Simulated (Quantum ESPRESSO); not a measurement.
Some values are withheld and marked by numbers in brackets.

```json
{"subject": "Bands by layer and vacuum level of monolayer T-ZrS2, strain -2 %", "lattice_ang": [[3.5574, 0.0, 0.0], [-1.7787, 3.0808, 0.0], [0.0, 0.0, 17.9156]], "atoms": [["S", 0.3333, 0.6667, 0.5825], ["Zr", 0.0, 0.0, 0.5], ["S", 0.6667, 0.3333, 0.4175]], "method": "DFT, PBEsol, plane waves, ultrasoft GBRV pseudopotentials, scalar-relativistic", "program": "Quantum ESPRESSO 7.5", "settings_of_one_run": "cutoff 544.2 eV, 12×12×1 k-mesh, fd occupations, smearing width 0.02 eV, gbrv-pbesol-1.5, 20 bands, spectral half width 0.15 eV, supercell matrix ([1, 0, 0], [0, 1, 0], [0, 0, 1]), weights of the smooth orbitals' plane-wave coefficients, renormalised", "notes": "The affinity uses the Kohn–Sham gap, which is too small, so the true affinity is lower and the true ionisation potential usually higher.", "results": {"ionisation_potential": "6.22 eV", "electron_affinity_kohn_sham": "[1]"}}
```

**Question.** What are the withheld values?

[1] electron affinity (Kohn–Sham) (ZrS2): 5.43 eV. The valence top of monolayer T-ZrS2, strain -2 % lies 6.22 eV below the vacuum and the lowest empty level 5.43 eV.

Measured cost of this study's runs, whether or not they are used above (ZrS2, 3 atoms, cutoff 544.2 eV), on shared hosts:

| program | run | level | k-mesh | hardware | wall time |
| --- | --- | --- | --- | --- | --- |
| Quantum ESPRESSO's pw.x | relaxation of atoms | PBEsol+D3(BJ) | 6×6×1 | 4 MPI ranks of Intel Xeon at 2.70GHz | 54 s |
| Quantum ESPRESSO's pw.x | SCF | PBEsol | 12×12×1 | 4 MPI ranks of Intel Xeon at 2.70GHz | 29 s |
| Quantum ESPRESSO's pp.x and average.x | post-processing | PBEsol | 12×12×1 | 1 thread of Intel Xeon at 2.70GHz | 3.9 s |
| Quantum ESPRESSO's pw.x | bands at fixed density | PBEsol | – | 4 MPI ranks of Intel Xeon at 2.70GHz | 28 s |

Each time is that of one step. Some steps read the files of earlier runs, which need not all be listed here.

[Logs are printed without paths, hosts, clocks, repeated set-up lines and the standing remarks that a program may print on its own settings, such as how far it seeks lower states.]

[Hosts, paths, dates, database ids (printed as entryN), source tags and the programs' standing remarks are cut or masked in the printed files.]

[Maps of the electrostatic potential energy from the unnamed code leave out the sawtooth potential of an applied field or a dipole correction, so their vacuum need not be flat; work functions include it.]
